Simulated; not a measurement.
# Charge state +1 of V_K in KZnF3 (Pm-3m)

Wanted: the geometry of V_K at charge +1 in KZnF3 (Pm-3m), and the states that it brings. We take a cell of 40 host atoms with 1 K taken out.

Main program and level: unnamed code; plane-wave PAW DFT, PBEsol; relaxation and single points of a defect supercell at fixed charge in a uniform background.

## (1) The structure

The cell holds 39 atoms: 7 K, 8 Zn and 24 F. Cell: a = 8.104 Å, b = 8.104 Å, c = 8.104 Å, α = 90.0°, β = 90.0°, γ = 90.0°. It derives from KZnF3 (space group Pm-3m). Nearest the centre at fractional (0.500, 0.500, 0.500): F14 at 2.87 Å, F10 at 2.87 Å, F19 at 2.87 Å, F30 at 2.87 Å, F28 at 2.87 Å, F23 at 2.87 Å, F20 at 2.87 Å, F33 at 2.87 Å. The cell carries charge +1.

Structure file:

```xyz
39
Lattice="8.1038 0.0000 0.0000 0.0000 8.1038 0.0000 0.0000 0.0000 8.1038" Properties=species:S:1:pos:R:3 pbc="T T T"
K     0.0000    0.0000    0.0000
Zn    2.0260    2.0260    2.0260
F     0.0000    2.0260    2.0260
F     2.0260    0.0000    2.0260
F     2.0260    2.0260    0.0000
K     0.0000    0.0000    4.0519
Zn    2.0260    2.0260    6.0779
F     0.0000    2.0260    6.0779
F     2.0260    0.0000    6.0779
F     2.0260    2.0260    4.0519
K     0.0000    4.0519    0.0000
Zn    2.0260    6.0779    2.0260
F     0.0000    6.0779    2.0260
F     2.0260    4.0519    2.0260
F     2.0260    6.0779    0.0000
K     0.0000    4.0519    4.0519
Zn    2.0260    6.0779    6.0779
F     0.0000    6.0779    6.0779
F     2.0260    4.0519    6.0779
F     2.0260    6.0779    4.0519
K     4.0519    0.0000    0.0000
Zn    6.0779    2.0260    2.0260
F     4.0519    2.0260    2.0260
F     6.0779    0.0000    2.0260
F     6.0779    2.0260    0.0000
K     4.0519    0.0000    4.0519
Zn    6.0779    2.0260    6.0779
F     4.0519    2.0260    6.0779
F     6.0779    0.0000    6.0779
F     6.0779    2.0260    4.0519
K     4.0519    4.0519    0.0000
Zn    6.0779    6.0779    2.0260
F     4.0519    6.0779    2.0260
F     6.0779    4.0519    2.0260
F     6.0779    6.0779    0.0000
Zn    6.0779    6.0779    6.0779
F     4.0519    6.0779    6.0779
F     6.0779    4.0519    6.0779
F     6.0779    6.0779    4.0519
```

Known beforehand: the electronic dielectric constant, 2.43, and the static one, 9.94, computed on the host (DFPT, PBEsol).

The cell's shortest repeat is 8.1 Å.

The total moment is held at 2 μB.

## (2) Geometry, PBEsol

Each atom starts 0.05 Å or so off its site in a random direction: a symmetric start keeps its symmetry, and would miss off-centre moves and Jahn–Teller distortions. Forces are taken at the zone centre alone. The cell holds 1 electron fewer than the neutral one, with a uniform background that keeps it neutral on the whole. The moment is locked at 2 μB to get this spin state; other moments, where tried, are runs of their own.

A first try with fixed occupations did not converge (60 cycles in all, 41 s). This run has a Fermi–Dirac width of 0.01 eV.

Contents of qp1_M2.relax_smeared/input.yaml:

```yaml
crystal:
  lattice:
    - [4.0519145, 0.0, 0.0]
    - [0.0, 4.0519145, 0.0]
    - [0.0, 0.0, 4.0519145]
  atoms:
    - { symbol: K, position: [0.0, 0.0, 0.0] }
    - { symbol: Zn, position: [0.5, 0.5, 0.5] }
    - { symbol: F, position: [0.0, 0.5, 0.5] }
    - { symbol: F, position: [0.5, 0.0, 0.5] }
    - { symbol: F, position: [0.5, 0.5, 0.0] }
  supercell: [2, 2, 2]
  defects: [{ vacancy: 35 }]
total_charge: 1
basis:
  ecutwfc: 420
  xc_grid: 2
hamiltonian:
  xc: pbesol
kpoints:
  mp_grid: { grid: [1, 1, 1] }
magnetization:
  spin_polarized: true
  initial_magnetization: 2
  spin_locking: { lock_magnetization: hard }
scf:
  occupations: { method: fermi_dirac, width: 0.01 }
  max_iter: 60
output:
  forces: true
  charged_corrections: { epsilon: 2.43, static_epsilon: 9.94 }
relax:
  f_tol: 0.02
  max_steps: 80
  random_displacement: { amplitude: 0.05, seed: 5018 }
checkpoint:
  write: "../qp1_M2.relax_smeared.run"
  compress: false
  write_wavefunctions: true
  write_every: 100000
```

On the command line:

```bash
$ dft run input.yaml --threads 2 --pin off --max-ram 3768MiB --backend cpu --events-out ev --progress --plain --runs-dir out
```

Numbers of over 12 decimals in the logs are rounded to 6 here.

The log of the run:

```text
[... repeated set-up lines and file paths are left out, and long positions are rounded to six places ...]
Engine: dft, aarch64-unknown-linux-gnu
Pseudopotentials: kind: paw
Pseudopotential: K, paw, valence charge 9, recommended cutoff 420 eV (normal), K.paw
Pseudopotential: Zn, paw, valence charge 12, recommended cutoff 420 eV (normal), Zn.paw
Pseudopotential: F, paw, valence charge 7, recommended cutoff 420 eV (normal), F.paw
Functional definition: PBEsol
  exchange = pbesol_x
  correlation = pbesol_c
Crystal: 39 atoms, lattice volume = 532.195 Å³
Basis set: ecut = 420 eV, 10395 PW (Γ), exchange–correlation on 120×120×120 points (8 copies of the dense FFT grid, shifted against one another)
Bands: 203, of which v1, the nominal top of the filled ones, is band 163 counted from 1 (162 counted from 0)
Symmetry: 1 space group operations
k-points: 1
Non-local potential: K, projectors of the file, l = 0: 3, l = 1: 2, l = 2: 2
Non-local potential: Zn, projectors of the file, l = 0: 2, l = 1: 2, l = 2: 3, l = 3: 1
Non-local potential: F, projectors of the file, l = 0: 2, l = 1: 2, l = 2: 1
PAW form: soft (Blöchl's): semilocal exchange-correlation on the pseudo side does not see the compensation charge
PAW frozen core: K, regenerated for the run's functional, and the local potential with it (the file was generated under x = pbe(κ = 0.804, μ = 0.219515), c = pbe(β = 0.066725))
PAW frozen core: Zn, regenerated for the run's functional, and the local potential with it (the file was generated under x = pbe(κ = 0.804, μ = 0.219515), c = pbe(β = 0.066725))
PAW frozen core: F, regenerated for the run's functional, and the local potential with it (the file was generated under x = pbe(κ = 0.804, μ = 0.219515), c = pbe(β = 0.066725))
PAW one-centre angular grid: K, 110 points (default); XC on 64 Gauss nodes
PAW one-centre angular grid: Zn, 590 points (default); XC on 64 Gauss nodes
PAW one-centre angular grid: F, 110 points (default); XC on 64 Gauss nodes
Initial density: superposition of atomic densities (chi_scale 0.1, normalization cell, long waves kept (reshape's long-wave potential 0.37 eV rms))
Starting moments: Σ|m| = 2 μB on 39 of 39 sites
Initial wavefunctions: pseudopotential atomic-orbital guess
Functional: x = pbesol(κ = 0.804, μ = 0.123457), c = pbesol(β = 0.046)
SCF iter   1: F=—  HF=-56151.513608 eV  |F-HF|=—  |Δ(HF+E_count)|=         —  Δρ=9.85e-2 (↑8.82e-2 ↓9.85e-2)  dr2=1.43e2  dr2_m=7.06e-1  M=2.000 μB ∫|m|=2.090 μB  β_m=0.30  ethr=3.10e-3  ⟨swp⟩=7.0  Hψ=1694  notcnv=0  defer=54
preconditioner: auto → Kerker (q_TF=auto, 2.514 Å⁻¹)  [metal: Δε(μ)=0.005 eV  Ē_g=15.355 eV  σ=0.010 eV  W_gap=0.12  n_scr=146 (ndim 8)  ℏωp=28.4 eV  f_vac=0.046  D(μ)=51.84/eV (n_scr^D=690)]
spin=Collinear: Kerker preconditioning applied to the charge; magnetization (m = ρ↑ − ρ↓) channel mixes plain (no charge-response kernel on spin).
SCF iter   2: F=—  HF=-56119.048881 eV  |F-HF|=—  |Δ(HF+E_count)|=    3.25e1  Δρ=4.99e-2 (↑4.24e-2 ↓4.99e-2)  dr2=4.40e1  dr2_m=4.19e-1  M=2.000 μB ∫|m|=2.122 μB  β_m=0.41  ethr=3.10e-3  ⟨swp⟩=3.0  Hψ=816  notcnv=0  defer=60
SCF iter   3: F=—  HF=-56107.708144 eV  |F-HF|=—  |Δ(HF+E_count)|=    1.13e1  Δρ=4.72e-2 (↑1.88e-2 ↓4.72e-2)  dr2=2.56e1  dr2_m=1.87e0  M=2.000 μB ∫|m|=2.245 μB  β_m=0.41  ethr=3.10e-3  ⟨swp⟩=2.5  Hψ=799  notcnv=0  defer=70
SCF iter   4: F=—  HF=-56105.178184 eV  |F-HF|=—  |Δ(HF+E_count)|=    2.53e0  Δρ=2.34e-2 (↑1.27e-2 ↓2.34e-2)  dr2=8.33e0  dr2_m=4.80e-1  M=2.000 μB ∫|m|=2.229 μB  β_m=0.48  ethr=3.10e-3  ⟨swp⟩=2.0  Hψ=780  notcnv=0  defer=70
SCF iter   5: F=—  HF=-56103.918265 eV  |F-HF|=—  |Δ(HF+E_count)|=    1.26e0  Δρ=2.71e-2 (↑8.48e-3 ↓2.71e-2)  dr2=7.01e0  dr2_m=7.17e-1  M=2.000 μB ∫|m|=2.298 μB  β_m=0.46  ethr=2.55e-3  ⟨swp⟩=3.0  Hψ=629  notcnv=0  defer=70
SCF iter   6: F=—  HF=-56103.306377 eV  |F-HF|=—  |Δ(HF+E_count)|=   6.12e-1  Δρ=1.81e-2 (↑5.68e-3 ↓1.81e-2)  dr2=4.09e0  dr2_m=3.28e-1  M=2.000 μB ∫|m|=2.263 μB  β_m=0.45  ethr=2.15e-3  ⟨swp⟩=2.0  Hψ=476  notcnv=0  defer=70
SCF iter   7: F=—  HF=-56102.986419 eV  |F-HF|=—  |Δ(HF+E_count)|=   3.20e-1  Δρ=1.78e-2 (↑4.21e-3 ↓1.78e-2)  dr2=3.27e0  dr2_m=3.39e-1  M=2.000 μB ∫|m|=2.262 μB  β_m=0.43  ethr=1.25e-3  ⟨swp⟩=2.0  Hψ=344  notcnv=0  defer=70
SCF iter   8: F=—  HF=-56102.873293 eV  |F-HF|=—  |Δ(HF+E_count)|=   1.13e-1  Δρ=2.10e-2 (↑3.76e-3 ↓2.10e-2)  dr2=3.75e0  dr2_m=4.73e-1  M=2.000 μB ∫|m|=2.288 μB  β_m=0.34  ethr=1.00e-3  ⟨swp⟩=3.0  Hψ=345  notcnv=0  defer=70
SCF iter   9: F=—  HF=-56102.618824 eV  |F-HF|=—  |Δ(HF+E_count)|=   2.54e-1  Δρ=1.12e-2 (↑2.89e-3 ↓1.12e-2)  dr2=1.31e0  dr2_m=1.29e-1  M=2.000 μB ∫|m|=2.252 μB  β_m=0.32  ethr=1.00e-3  ⟨swp⟩=1.5  Hψ=471  notcnv=0  defer=70
SCF iter  10: F=—  HF=-56102.464212 eV  |F-HF|=—  |Δ(HF+E_count)|=   1.55e-1  Δρ=8.09e-3 (↑2.18e-3 ↓8.09e-3)  dr2=8.44e-1  dr2_m=7.67e-2  M=2.000 μB ∫|m|=2.241 μB  β_m=0.35  ethr=4.02e-4  ⟨swp⟩=2.0  Hψ=344  notcnv=0  defer=70
SCF iter  11: F=—  HF=-56102.430102 eV  |F-HF|=—  |Δ(HF+E_count)|=   3.41e-2  Δρ=1.30e-2 (↑1.85e-3 ↓1.30e-2)  dr2=1.48e0  dr2_m=1.93e-1  M=2.000 μB ∫|m|=2.257 μB  β_m=0.29  ethr=2.59e-4  ⟨swp⟩=2.0  Hψ=344  notcnv=0  defer=70
SCF iter  12: F=—  HF=-56102.412075 eV  |F-HF|=—  |Δ(HF+E_count)|=   1.80e-2  Δρ=8.78e-3 (↑1.64e-3 ↓8.78e-3)  dr2=7.55e-1  dr2_m=8.37e-2  M=2.000 μB ∫|m|=2.239 μB  β_m=0.25  ethr=2.59e-4  ⟨swp⟩=2.0  Hψ=341  notcnv=0  defer=70
SCF iter  13: F=—  HF=-56102.383829 eV  |F-HF|=—  |Δ(HF+E_count)|=   2.82e-2  Δρ=4.61e-3 (↑1.35e-3 ↓4.61e-3)  dr2=3.75e-1  dr2_m=2.33e-2  M=2.000 μB ∫|m|=2.228 μB  β_m=0.25  ethr=2.32e-4  ⟨swp⟩=1.0  Hψ=468  notcnv=0  defer=70
SCF iter  14: F=—  HF=-56102.378967 eV  |F-HF|=—  |Δ(HF+E_count)|=   4.86e-3  Δρ=7.17e-3 (↑1.06e-3 ↓7.17e-3)  dr2=4.70e-1  dr2_m=6.00e-2  M=2.000 μB ∫|m|=2.231 μB  β_m=0.26  ethr=1.15e-4  ⟨swp⟩=2.0  Hψ=344  notcnv=0  defer=70
SCF iter  15: F=—  HF=-56102.363982 eV  |F-HF|=—  |Δ(HF+E_count)|=   1.50e-2  Δρ=4.66e-3 (↑1.12e-3 ↓4.66e-3)  dr2=2.41e-1  dr2_m=2.43e-2  M=2.000 μB ∫|m|=2.226 μB  β_m=0.29  ethr=1.15e-4  ⟨swp⟩=2.0  Hψ=344  notcnv=0  defer=70
SCF iter  16: F=—  HF=-56102.360363 eV  |F-HF|=—  |Δ(HF+E_count)|=   3.62e-3  Δρ=7.06e-3 (↑1.05e-3 ↓7.06e-3)  dr2=3.93e-1  dr2_m=5.91e-2  M=2.000 μB ∫|m|=2.233 μB  β_m=0.23  ethr=7.39e-5  ⟨swp⟩=2.0  Hψ=344  notcnv=0  defer=70
SCF iter  17: F=—  HF=-56102.354159 eV  |F-HF|=—  |Δ(HF+E_count)|=   6.20e-3  Δρ=4.65e-3 (↑8.32e-4 ↓4.65e-3)  dr2=1.93e-1  dr2_m=2.64e-2  M=2.000 μB ∫|m|=2.230 μB  β_m=0.40  ethr=7.39e-5  ⟨swp⟩=1.0  Hψ=336  notcnv=0  defer=70
[...]
relax step   4: F+E_penalty+E_count = -56102.92894239 eV  Δ(F+E_penalty+E_count) = -1.798e-6 eV  max|allowed force component| = 1.180e-2 eV/Å  Δτ_max = 0.0000 Å  (12 SCF iters, accepted)
NSCF: frozen V_eff on 1 k-points
the band table was solved once a step of the walk had ended and its energy, with any forces and stress, was formed, with the checks that follow a solve (1734 applications of the Hamiltonian). They found nothing against the state; [...]
SCF converged after 12 iterations
Stability checked in part: among states of this total moment the steps that led to this state did not find it unstable. No probe was made; neither looks for a lower state of another moment (fixed_total_moment; see scf.lower_state_search)
Magnetization: 2.0000 μB (164.0000 up, 162.0000 down)
Absolute magnetization: 2.2375 μB (∫|ρ↑−ρ↓|, with the PAW one-centre terms)
Spin contamination: 0.0012 ħ² per cell (⟨S²⟩ above its minimum at these occupations)
Per-site moments (μB) at R_I (Å): [(-0.000586739, 1.178072), (0.094192, 0.827022), (0.056703, 0.842938), [... 36 left out ...]
Free energy (F): -56102.928942 eV
Harris-Foulkes:  -56102.928942 eV  (|F-HF|=4.64e-9)
Internal energy: -56102.895399 eV  (E = F + TS)
E sigma→0 (E₀):  -56102.912171 eV
Entropy (-TS):   -0.033543 eV (-0.860 meV/atom)
Fermi energy:    3.051479 (↑ 4.962721, ↓ 3.051479) eV
--- Per-component energies (eV) ---
  E_band       = -1419.991360
  E_kinetic    = 7745.334167
  E_local      = -33214.483794  (includes V_loc(G=0)·N_el)
  E_nonlocal   = 6833.723269
  E_hartree    = 13102.360795
  E_xc         = -3884.896043
  E_vxc        = -3972.558304  (∫ρ·V_xc dr)
  E_paw        = -24343.921583  (= ΣΔE_a)
  E_vpaw       = -5016.772668  (= ΣTr[D̂ρ^β])
  E_aug_tail   = 0.045616  (compensation charges beyond the density's cutoff)
  E_ewald      = -22349.210484
  E_core_change = 8.152659  (= ΣΔE_core)
  E_smearing   = -0.033543  (= −TS)
  E_closure    = -0.000000  (closes the sum)
  E_deformation_potential = 12.853958  (in the stress; not in F)
  Σ components = -56102.928942   (vs F -56102.928942, Δ=0.00e0)
--- Forces (eV/Å), atoms counted from 1 ---
  atom   1  K      0.00401691    -0.00243965    -0.00369688
  atom   2  Zn     0.00801636    -0.00045636    -0.00432373
  atom   3  F     -0.01024147    -0.00227074     0.00100540
  atom   4  F     -0.00167781     0.00365363     0.00259505
  atom   5  F      0.00218127     0.00303960     0.00641365
  atom   6  K      0.00208710    -0.00105146     0.00463838
  atom   7  Zn    -0.00004014    -0.00060985    -0.00356192
  atom   8  F      0.00220556     0.00302019    -0.00165239
  atom   9  F      0.00570445     0.00244570     0.00130040
  atom  10  F     -0.00128497     0.00107498     0.00062761
  atom  11  K      0.00247929     0.00114888    -0.00431130
  atom  12  Zn     0.00313955    -0.00113471    -0.00122278
  atom  13  F     -0.00321552     0.00216011    -0.00431145
  atom  14  F     -0.00418608    -0.00598361    -0.00112932
  atom  15  F     -0.00015655    -0.00295271     0.00992463
  atom  16  K     -0.00475147     0.00163218     0.00433265
  atom  17  Zn    -0.00040358    -0.00035084    -0.00143922
  atom  18  F      0.01180345    -0.00109952     0.00061555
  atom  19  F      0.00327009     0.00099156     0.00118755
  atom  20  F      0.00144410     0.00266443    -0.00802538
  atom  21  K     -0.00532811     0.00299250     0.00000348
  atom  22  Zn    -0.00450337    -0.00164797     0.00270967
  atom  23  F      0.00730588    -0.00321821     0.00142431
  atom  24  F      0.00214781    -0.00088898    -0.00048314
  atom  25  F      0.00142923    -0.00142035    -0.01133075
  atom  26  K     -0.00500591    -0.00099098    -0.00069496
  atom  27  Zn    -0.00063755     0.00521196    -0.00136147
  atom  28  F     -0.00265587     0.00059187    -0.00234157
  atom  29  F      0.00179414    -0.00416529     0.00050217
  atom  30  F      0.00270001    -0.00233123     0.01002160
  atom  31  K     -0.00616295    -0.00474909     0.00210148
  atom  32  Zn     0.00062726    -0.00219856     0.00260624
  atom  33  F     -0.00192299     0.00133157     0.00024485
  atom  34  F      0.00361299     0.00494616    -0.00217961
  atom  35  F      0.00013167     0.00219512    -0.00093333
  atom  36  Zn    -0.00672856     0.00053599    -0.00169284
  atom  37  F     -0.00826346     0.00108295     0.00163314
  atom  38  F     -0.00208361    -0.00091193     0.00268689
  atom  39  F      0.00314419     0.00018938    -0.00189069
  max |Σ_I F_I| component: 3.67e-5 eV/Å
--- Charged-cell corrections in eV (Makov–Payne, q = +1.000 e, ε = 9.940) ---
  F (periodic)     = -56102.928942  (uncorrected; the corrections below are reported, never added to it)
  E_corr1          = +0.253600  (monopole, q²α_M/2εL)
  F Makov-Payne    = -56102.675342  (F + E_corr1; no measured alignment; for a localised charge, not one spread in a band: unchecked)
  no potential alignment in this run, which stands beside a crystal: run the host's input off dft write-host-input, and read the two finished runs by dft place-levels (neither reads a slab, a wire or a sheet, whose cell leaves a vacuum)
--- Band table (eV) ---
  k-point 0 ↑: bands = ["-23.1187", "-23.1092", "-23.1088", "-23.1021", [... 195 left out ...] "14.7389", "14.7391", "14.7393", "15.0463"]
  k-point 0 ↓: bands = ["-23.1189", "-23.1096", "-23.1092", "-23.1026", [... 195 left out ...] "14.7377", "14.7378", "14.7381", "15.0504"]
--- Relaxed structure (4 steps of the walk, 4 accepted, 0 SCFs on fresh bases) ---
  F+E_penalty+E_count = -56102.92894239 eV   max|allowed force component| = 1.180e-2 eV/Å
  atoms:
    - { symbol: K, position: [-0.000485, 0.000639, 0.000508] }
    - { symbol: Zn, position: [0.252326, 0.253172, 0.252924] }
    - { symbol: F, position: [0.000199, 0.250190, 0.249809] }
    - { symbol: F, position: [0.249193, 0.000256, 0.249700] }
    - { symbol: F, position: [0.248899, 0.249719, 9.006759078436756e-5] }
    - { symbol: K, position: [-0.000353, 0.000543, 0.500048] }
    - { symbol: Zn, position: [0.252290, 0.253012, 0.747777] }
    - { symbol: F, position: [-0.000481, 0.249590, 0.750835] }
    - { symbol: F, position: [0.248994, 0.000368, 0.750686] }
    - { symbol: F, position: [0.242981, 0.243519, 0.500411] }
    - { symbol: K, position: [-0.000360, 0.500443, 0.000551] }
    - { symbol: Zn, position: [0.252392, 0.747950, 0.252955] }
    - { symbol: F, position: [-0.000167, 0.750903, 0.250050] }
    - { symbol: F, position: [0.243180, 0.500780, 0.243264] }
    - { symbol: F, position: [0.249114, 0.751252, -0.000109] }
    - { symbol: K, position: [0.000125, 0.500388, 0.500106] }
    - { symbol: Zn, position: [0.252325, 0.747851, 0.747717] }
    - { symbol: F, position: [-0.000737, 0.751204, 0.750799] }
    - { symbol: F, position: [0.242429, 0.500438, 0.757209] }
    - { symbol: F, position: [0.242790, 0.757190, 0.500619] }
    - { symbol: K, position: [0.500010, 0.000355, 0.000294] }
    - { symbol: Zn, position: [0.747048, 0.253233, 0.252895] }
    - { symbol: F, position: [0.499353, 0.243693, 0.243167] }
    - { symbol: F, position: [0.750295, 0.000601, 0.249683] }
    - { symbol: F, position: [0.750341, 0.250125, 0.000764] }
    - { symbol: K, position: [0.500005, 0.000584, 0.500367] }
    - { symbol: Zn, position: [0.747115, 0.253055, 0.747664] }
    - { symbol: F, position: [0.499813, 0.243622, 0.757502] }
    - { symbol: F, position: [0.750064, 0.000723, 0.750955] }
    - { symbol: F, position: [0.756446, 0.243616, 0.499940] }
    - { symbol: K, position: [0.500086, 0.500776, 0.000105] }
    - { symbol: Zn, position: [0.747096, 0.747889, 0.252987] }
    - { symbol: F, position: [0.499739, 0.757471, 0.243267] }
    - { symbol: F, position: [0.756498, 0.500472, 0.243625] }
    - { symbol: F, position: [0.750419, 0.750861, 0.000445] }
    - { symbol: Zn, position: [0.747267, 0.747818, 0.747669] }
    - { symbol: F, position: [0.500077, 0.757210, 0.757205] }
    - { symbol: F, position: [0.756903, 0.500305, 0.757058] }
    - { symbol: F, position: [0.756417, 0.757591, 0.500267] }
```

Elapsed: 93 s, on 2 threads of Arm Neoverse V2, shared host; peak memory 0.96 GiB.

Relaxation path:

```csv
step,energy less that of the first step (eV),largest force component (eV/Å)
1,0.0000,1.2609
2,-0.3843,0.5859
3,-0.5725,0.0120
4,-0.5725,0.0118
```

The atoms that moved most (Å, from the sites as typed, ahead of the random displacement, the mean shift of all atoms taken out):

```csv
atom,dx,dy,dz,length
F19,-0.059,0.000,0.056,0.081
F28,0.001,-0.056,0.058,0.081
F33,0.000,0.057,-0.057,0.080
F23,-0.003,-0.055,-0.058,0.080
F38,0.058,-0.002,0.055,0.080
F39,0.054,0.057,0.000,0.079
F10,-0.055,-0.057,0.001,0.079
F20,-0.056,0.054,0.003,0.078
```

The relaxed structure:

```xyz
39
Lattice="8.1038 0.0000 0.0000 0.0000 8.1038 0.0000 0.0000 0.0000 8.1038" Properties=species:S:1:pos:R:3 pbc="T T T"
K    -0.0039    0.0052    0.0041
Zn    2.0448    2.0517    2.0497
F     0.0016    2.0275    2.0244
F     2.0194    0.0021    2.0235
F     2.0170    2.0237    0.0007
K    -0.0029    0.0044    4.0523
Zn    2.0445    2.0504    6.0599
F    -0.0039    2.0226    6.0846
F     2.0178    0.0030    6.0834
F     1.9691    1.9734    4.0552
K    -0.0029    4.0555    0.0045
Zn    2.0453    6.0613    2.0499
F    -0.0014    6.0852    2.0264
F     1.9707    4.0582    1.9714
F     2.0188    6.0880   -0.0009
K     0.0010    4.0551    4.0528
Zn    2.0448    6.0605    6.0594
F    -0.0060    6.0876    6.0843
F     1.9646    4.0555    6.1363
F     1.9675    6.1361    4.0569
K     4.0520    0.0029    0.0024
Zn    6.0539    2.0522    2.0494
F     4.0467    1.9748    1.9706
F     6.0803    0.0049    2.0234
F     6.0806    2.0270    0.0062
K     4.0520    0.0047    4.0549
Zn    6.0545    2.0507    6.0589
F     4.0504    1.9743    6.1387
F     6.0784    0.0059    6.0856
F     6.1301    1.9742    4.0514
K     4.0526    4.0582    0.0008
Zn    6.0543    6.0608    2.0502
F     4.0498    6.1384    1.9714
F     6.1305    4.0557    1.9743
F     6.0813    6.0848    0.0036
Zn    6.0557    6.0602    6.0590
F     4.0525    6.1363    6.1363
F     6.1338    4.0544    6.1351
F     6.1299    6.1394    4.0541
```

The largest force component ends at 0.0118 eV/Å, within the tolerance of 0.02 eV/Å. The energy fell by 0.57 eV, counted from the randomly displaced start.

The atoms nearest to the centre after the run:

```csv
atom,distance (Å)
F30,2.939
F34,2.939
F23,2.940
F10,2.942
F14,2.943
F28,2.945
F38,2.945
F39,2.945
F33,2.947
F20,2.948
F37,2.948
F19,2.950
```

[end of part 1 of 2]

[Logs are printed without paths, hosts, clocks, repeated set-up lines and the standing remarks that a program may print on its own settings, such as how far it seeks lower states.]

[Hosts, paths, dates, database ids (printed as entryN), source tags and the programs' standing remarks are cut or masked in the printed files.]

[A defect's name tells the site on which it was built; relaxed atoms can leave that site.]

[For some hosts the program warned that the k-mesh of the response run may be too coarse for force constants and the static dielectric constant; such warnings are not shown here.]
